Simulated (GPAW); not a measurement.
# How Be2C absorbs and reflects light

Aim: the dielectric function of Be2C, and the optical constants that follow from it. The cell comes from an older database entry, whose edges can differ from later determinations, mostly by under a per cent.

Program: GPAW 26.7.0. Level of theory: DFT, LDA, plane-wave PAW (GPAW data sets), scalar-relativistic, RPA, optical limit. Results are calculated unless marked as measured.

The database entry behind the starting cell differs from later determinations by our own check (0.1 to 0.3 % short, probably kX units), so it need not match the best structure at ambient conditions.

## Step 1: The structure

It takes space group Fm-3m (No. 225, cubic). The conventional cell has a = 4.330 Å, b = 4.330 Å, c = 4.330 Å, α = 90.00°, β = 90.00°, γ = 90.00°. Nearest to C lie 8 Be at 1.87 Å. Nearest to Be lie 4 C at 1.87 Å. Farther neighbours are not listed.

## Step 2: Ground state

The self-consistent density comes first; it also tells whether there is a gap, which decides the occupations and the need for a Drude term.

This step: DFT, LDA, plane-wave PAW (GPAW data sets), scalar-relativistic, ground state (GPAW 26.7.0).

Contents of gs.py:

```python
from ase import Atoms
from ase.dft.bandgap import bandgap
from gpaw import GPAW, PW, FermiDirac

atoms = Atoms(['C', 'Be', 'Be'],
              cell=[[0.000000000000, 2.165000000000, 2.165000000000],
                    [2.165000000000, 0.000000000000, 2.165000000000],
                    [2.165000000000, 2.165000000000, 0.000000000000]],
              scaled_positions=[[0.000000000000, 0.000000000000, 0.000000000000],
                                [0.750000000000, 0.750000000000, 0.750000000000],
                                [0.250000000000, 0.250000000000, 0.250000000000]],
              pbc=[True, True, True])
atoms.calc = GPAW(mode=PW(400), xc='LDA', kpts={'size': (9, 9, 9), 'gamma': True},
                  occupations=FermiDirac(0.05), maxiter=150, txt='gs.txt')
print('energy (eV)', atoms.get_potential_energy())
print('Fermi level (eV)', atoms.calc.get_fermi_level())
print('valence electrons', atoms.calc.get_number_of_electrons())
print('gap (eV)', bandgap(atoms.calc, output=None)[0])
print('direct gap (eV)', bandgap(atoms.calc, direct=True, output=None)[0])
atoms.calc.write('gs.gpw')
```

Started as:

```
OMP_NUM_THREADS=1 python gs.py
```

Numbers of over 12 decimals in the logs are rounded to 6 here.

The log of the run:

```text
__  _  _
 | _ |_)|_||  |
 |__||  | ||/\| - 26.7.0

Versions:
  Python: 3.12.14
  ASE:    3.29.0
  Numpy:  2.5.5
  Scipy:  1.18.1
  Libxc:  7.0.0

Input parameters:
  mode=PW(ecut=400.0),
  kpts=MonkhorstPack(size=(9, 9, 9), gamma=True),
  maxiter=150,
  occupations=Occupations(name='fermi-dirac', width=0.05, fixmagmom=False),
  xc=XC(name='LDA')

Diagonalizing LCAO Hamiltonian
Converting LCAO to pw mode

                 Be

          Be

       C

Atoms  # Å, Bohr magnetons
|   | symbol |        x |        y |        z |    initial magnetic moments |
| 0 |      C | 0.000000 | 0.000000 | 0.000000 | ( 0.0000,  0.0000,  0.0000) |
| 1 |     Be | 3.247500 | 3.247500 | 3.247500 | ( 0.0000,  0.0000,  0.0000) |
| 2 |     Be | 1.082500 | 1.082500 | 1.082500 | ( 0.0000,  0.0000,  0.0000) |

Unit cell  # Å
| periodic |        x |        y |        z |  lengths |    angles |
|      yes | 0.000000 | 2.165000 | 2.165000 | 3.061772 | 60.000000 |
|      yes | 2.165000 | 0.000000 | 2.165000 | 3.061772 | 60.000000 |
|      yes | 2.165000 | 2.165000 | 0.000000 | 3.061772 | 60.000000 |

Number of symmetries: 48
Symmetry operations  # r_c * U_cc + t_c -> r_c
|    | kind |            matrix            |
|  0 |  σ   |  1, 0, 0,  1, 0,-1,  1,-1, 0 |
|  1 |  C2  |  1, 0, 0,  1,-1, 0,  1, 0,-1 |
|  2 |  E   |  1, 0, 0,  0, 1, 0,  0, 0, 1 |
|  3 |  σ   |  1, 0, 0,  0, 0, 1,  0, 1, 0 |
|  4 |  C4  |  1, 0,-1,  1, 0, 0,  1,-1, 0 |
|  5 |  S6  |  1, 0,-1,  1,-1, 0,  1, 0, 0 |
|  6 |  σ   |  1, 0,-1,  0, 1,-1,  0, 0,-1 |
|  7 |  C3  |  1, 0,-1,  0, 0,-1,  0, 1,-1 |
|  8 |  S6  |  1,-1, 0,  1, 0, 0,  1, 0,-1 |
|  9 |  C4  |  1,-1, 0,  1, 0,-1,  1, 0, 0 |
| 10 |  C3  |  1,-1, 0,  0,-1, 1,  0,-1, 0 |
| 11 |  σ   |  1,-1, 0,  0,-1, 0,  0,-1, 1 |
| 12 |  σ   |  0, 1, 0,  1, 0, 0,  0, 0, 1 |
| 13 |  C4  |  0, 1, 0,  0, 1,-1, -1, 1, 0 |
| 14 |  C3  |  0, 1, 0,  0, 0, 1,  1, 0, 0 |
| 15 |  S6  |  0, 1, 0, -1, 1, 0,  0, 1,-1 |
| 16 |  C2  |  0, 1,-1,  1, 0,-1,  0, 0,-1 |
| 17 |  σ   |  0, 1,-1,  0, 1, 0, -1, 1, 0 |
| 18 |  S4  |  0, 1,-1,  0, 0,-1,  1, 0,-1 |
| 19 |  C4  |  0, 1,-1, -1, 1, 0,  0, 1, 0 |
| 20 |  C3  |  0, 0, 1,  1, 0, 0,  0, 1, 0 |
| 21 |  σ   |  0, 0, 1,  0, 1, 0,  1, 0, 0 |
| 22 |  S6  |  0, 0, 1,  0,-1, 1, -1, 0, 1 |
| 23 |  C4  |  0, 0, 1, -1, 0, 1,  0,-1, 1 |
| 24 |  S4  |  0, 0,-1,  1, 0,-1,  0, 1,-1 |
| 25 |  C3  |  0, 0,-1,  0, 1,-1,  1, 0,-1 |
| 26 |  C2  |  0, 0,-1,  0,-1, 0, -1, 0, 0 |
| 27 |  S6  |  0, 0,-1, -1, 0, 0,  0,-1, 0 |
| 28 |  S4  |  0,-1, 1,  1,-1, 0,  0,-1, 0 |
| 29 |  C4  |  0,-1, 1,  0, 0, 1, -1, 0, 1 |
| 30 |  C2  |  0,-1, 1,  0,-1, 0,  1,-1, 0 |
| 31 |  σ   |  0,-1, 1, -1, 0, 1,  0, 0, 1 |
| 32 |  C3  |  0,-1, 0,  1,-1, 0,  0,-1, 1 |
| 33 |  S6  |  0,-1, 0,  0, 0,-1, -1, 0, 0 |
| 34 |  S4  |  0,-1, 0,  0,-1, 1,  1,-1, 0 |
| 35 |  C2  |  0,-1, 0, -1, 0, 0,  0, 0,-1 |
| 36 |  C2  | -1, 1, 0,  0, 1, 0,  0, 1,-1 |
| 37 |  S6  | -1, 1, 0,  0, 1,-1,  0, 1, 0 |
| 38 |  S4  | -1, 1, 0, -1, 0, 1, -1, 0, 0 |
| 39 |  C3  | -1, 1, 0, -1, 0, 0, -1, 0, 1 |
| 40 |  S6  | -1, 0, 1,  0, 0, 1,  0,-1, 1 |
| 41 |  C2  | -1, 0, 1,  0,-1, 1,  0, 0, 1 |
| 42 |  C3  | -1, 0, 1, -1, 1, 0, -1, 0, 0 |
| 43 |  S4  | -1, 0, 1, -1, 0, 0, -1, 1, 0 |
| 44 |  C2  | -1, 0, 0,  0, 0,-1,  0,-1, 0 |
| 45 |  i   | -1, 0, 0,  0,-1, 0,  0, 0,-1 |
| 46 |  σ   | -1, 0, 0, -1, 1, 0, -1, 0, 1 |
| 47 |  C2  | -1, 0, 0, -1, 0, 1, -1, 1, 0 |

BZ-sampling:
  Number of BZ points: 729
  Number of IBZ points: 35

  Monkhorst-Pack size: [9, 9, 9]
  Monkhorst-Pack shift: [0, 0, 0]

K-points  # in reciprocal-cell coordinates
|     |                                coordinates |     weight |
|   0 | (  0.00000000,   0.00000000,   0.00000000) | 0.00137174 |
|   1 | (  0.11111111,   0.11111111,   0.00000000) | 0.00823045 |
|   2 | (  0.11111111,   0.11111111,   0.11111111) | 0.01097394 |
|   3 | (  0.22222222,   0.11111111,   0.11111111) | 0.01646091 |
|   4 | (  0.22222222,   0.22222222,   0.00000000) | 0.00823045 |
|   5 | (  0.22222222,   0.22222222,   0.11111111) | 0.03292181 |
|   6 | (  0.22222222,   0.22222222,   0.22222222) | 0.01097394 |
|   7 | (  0.33333333,   0.22222222,   0.11111111) | 0.03292181 |
|   8 | (  0.33333333,   0.22222222,   0.22222222) | 0.03292181 |
|   9 | (  0.33333333,   0.33333333,  -0.33333333) | 0.01646091 |
| ... |                                            |            |
|  34 | (  0.44444444,   0.44444444,   0.44444444) | 0.01097394 |

Plane wave coefficients: 378
Cutoff: 400.0 eV

Spin-components: 1 (collinear spins)
Bands:           9
Projectors:      11
Spin-degeneracy: 2
Datatype:        complex128

Parallelization:
  kpt:    1
  domain: 1
  band:   1

Density:
  Valence electrons: 8.0
  Components: 1
  Grid points: [15 15 15]
  Charge: 0.0  # |e|

Potential:
  Grid points: [15 15 15]

species:
  C:
    name:    Carbon
    id:
    Z:       6.0
    valence: 4
    core:    2
    charge:  0.0  # [|e|]
    compensation charges:
      type: gauss
      rc: 0.20  # [Å]
      lmax: 2
    cutoffs:
      filter: 1.14  # [Å]
      core: 1.14  # [Å]
    projectors
    | kind |    occ | energy [eV] | rcut [Å] |
    |   2s |  2.000 |     -13.639 |    0.635 |
    |   2p |  2.000 |      -5.414 |    0.635 |
    |    s |        |      13.573 |    0.635 |
    |    p |        |      21.797 |    0.635 |
    |    d |        |       0.000 |    0.635 |

    Using partial waves for C as LCAO basis

  Be:
    name:    Beryllium
    id:
    Z:       4.0
    valence: 2
    core:    2
    charge:  0.0  # [|e|]
    compensation charges:
      type: gauss
      rc: 0.25  # [Å]
      lmax: 2
    cutoffs:
      filter: 1.42  # [Å]
      core: 1.84  # [Å]
    projectors
    | kind |    occ | energy [eV] | rcut [Å] |
    |   2s |  2.000 |      -5.600 |    0.794 |
    |   2p |  0.000 |      -2.099 |    0.794 |
    |    s |        |      21.612 |    0.794 |

    Using partial waves for Be as LCAO basis

Reference energy: -1805.179430  # eV

eigensolver:
  PPCG
  Converge bands: occupied
  niter=2

density mixing:
  MSR1-Mixer
  Pratt-step length: 0.05
  Maximum mixing coefficient: 0.75
  Old densities: 10
  SVD Regularization: 0.005
  Good broyden scale: 1.0
  Trust region scale: 1.0
  Backstep threshold: 4.0
  History deletion threshold: 6.0
  Fourier metric: weight=20.0, sigma=0.015

occupation numbers:
  Fermi-Dirac:
    width: 0.0500  # eV

poisson solver:
  ecut: 3200.0  # eV

xc functional:
  name: None

convergence criteria:
- Maximum [total energy] change in last 3 cyles: 0.0005 eV / valence electron
- Maximum integral of absolute [dens]ity change: 0.0001 electrons / valence electron
- Maximum integral of absolute [eigenst]ate change: 4e-08 eV^2 / valence electron
maximum number of iterations: 150

SCF iterations
|iter     |      energy | eigst |  dens |
|iter:   1||  -20.123500 | -0.09 |       |
|iter:   2||  -19.915932 | -2.62 | -0.69 |
|iter:   3||  -19.220435 | -1.25 | -0.74 |
|iter:   4||  -19.218190 | -3.45 | -1.39 |
|iter:   5||  -19.218723c| -4.21 | -1.79 |
|iter:   6||  -19.218751c| -6.35 | -3.04 |
|iter:   7||  -19.218756c| -7.47c| -3.44 |
|iter:   8||  -19.218756c| -8.88c| -5.26c|

Converged in 8 steps
SCF loop duration: 2.139 s (0.267 s/step)
Energy contributions relative to reference atoms: (reference = -1805.179430)

Energy contributions:
  Kinetic:          15.824446
  Coulomb:         -11.195732
  Zero:             -0.103086
  External:          0.000000
  Xc:              -23.744384
  Entropy:          -0.000000
  Spinorbit:         0.000000
  ----------------------------
  Free energy:     -19.218756
  Extrapolated:    -19.218756

dipole moment: (-8.565940, -8.565940, -8.565940)  # |e|*Ang

Fermi level: 9.202
Eigenvalues  # (at kpt = [0.000, 0.000, 0.000])
| band index |      eig [eV] | occ [0-2] |
|          0 |        -6.377 |     2.000 |
|          1 |         8.569 |     2.000 |
|          2 |         8.569 |     2.000 |
|          3 |         8.569 |     2.000 |
|          4 |        12.536 |     0.000 |
|          5 |        12.536 |     0.000 |
|          6 |        12.536 |     0.000 |
|          7 |        15.347 |     0.000 |
|          8 |        21.595 |     0.000 |

Gap: 1.301 eV
Transition (v -> c):
  (s=0, k=0, n=3, [0.00, 0.00, 0.00]) -> (s=0, k=30, n=4, [0.44, 0.44, 0.00])
Direct/indirect transitions are different
Direct gap: 3.967 eV
Transition at: (s=0, k=0, n=3, [0.00, 0.00, 0.00])

--- standard output ---
energy (eV) -19.218756
Fermi level (eV) 9.202346
valence electrons 8.0
gap (eV) 1.301262
direct gap (eV) 3.966662
```

Elapsed: 4.3 s, on 1 thread of Arm Neoverse V1, shared host; peak memory 0.12 GiB.

Read-outs, printed or worked out from the files:

- energy: -19.22 eV
- Fermi energy: 9.202 eV
- gap on the k-mesh: 1.301 eV
- direct gap on the mesh: 3.967 eV
- electrons: 8

There is a gap, 1.30 eV on this mesh (points off the mesh can give less), so no carriers' term is needed.

## Step 3: Bands for the response

The response needs many more empty bands than the density does.

This step: DFT, LDA, plane-wave PAW (GPAW data sets), scalar-relativistic, bands at fixed density (GPAW 26.7.0).

Contents of nscf.py:

```python
from ase.dft.bandgap import bandgap
from gpaw import GPAW, FermiDirac

calc = GPAW('gs.gpw').fixed_density(kpts={'size': (16, 16, 16), 'gamma': True}, nbands=23, convergence={'bands': 17},
                                    occupations=FermiDirac(0.001), txt='nscf.txt')
print('gap (eV)', bandgap(calc, output=None)[0])
print('direct gap (eV)', bandgap(calc, direct=True, output=None)[0])
print('top band over the Fermi level (eV)', min(calc.get_eigenvalues(kpt=k)[16] for k in range(len(calc.get_ibz_k_points()))) - calc.get_fermi_level())
calc.write('full.gpw', mode='all')
```

Started as:

```
OMP_NUM_THREADS=1 python nscf.py
```

The log of the run:

```text
Diagonalizing LCAO Hamiltonian
Converting LCAO to pw mode
convergence criteria:
- Maximum integral of absolute [eigenst]ate change: 4e-08 eV^2 / valence electron
maximum number of iterations: 150

SCF iterations
|iter     |      energy | eigst |  dens |
|iter:   1||             | +2.57 |       |
|iter:   2||             | +0.77 |       |
|iter:   3||             | -1.28 |       |
|iter:   4||             | -2.75 |       |
|iter:   5||             | -4.58 |       |
|iter:   6||             | -6.04 |       |
|iter:   7||             | -7.54c|       |
SCF steps: 7
  __  _  _
 | _ |_)|_||  |
 |__||  | ||/\| - 26.7.0

Versions:
  Python: 3.12.14
  ASE:    3.29.0
  Numpy:  2.5.5
  Scipy:  1.18.1
  Libxc:  7.0.0

Input parameters:
  mode=PW(ecut=400.0),
  convergence={'bands': 17},
  gpts=array([15, 15, 15]),
  kpts=MonkhorstPack(size=(16, 16, 16), gamma=True),
  maxiter=150,
  nbands=23,
  occupations=Occupations(name='fermi-dirac', width=0.001, fixmagmom=False),
  parallel={},
  xc=XC(name='LDA')

--- standard output ---
gap (eV) 1.159936
direct gap (eV) 3.966662
top band over the Fermi level (eV) 26.027410
```

Wall time 19 s (1 thread); peak memory 0.15 GiB.

This step gave:

- gap on the k-mesh: 1.160 eV

[end of part 1 of 2]

[Machine, clock and banner lines and Python warnings are left out of the logs.]

[Logs are printed without paths, hosts, clocks, repeated set-up lines and the standing remarks that a program may print on its own settings, such as how far it seeks lower states.]

[Hosts, paths, dates, database ids (printed as entryN), source tags and the programs' standing remarks are cut or masked in the printed files.]
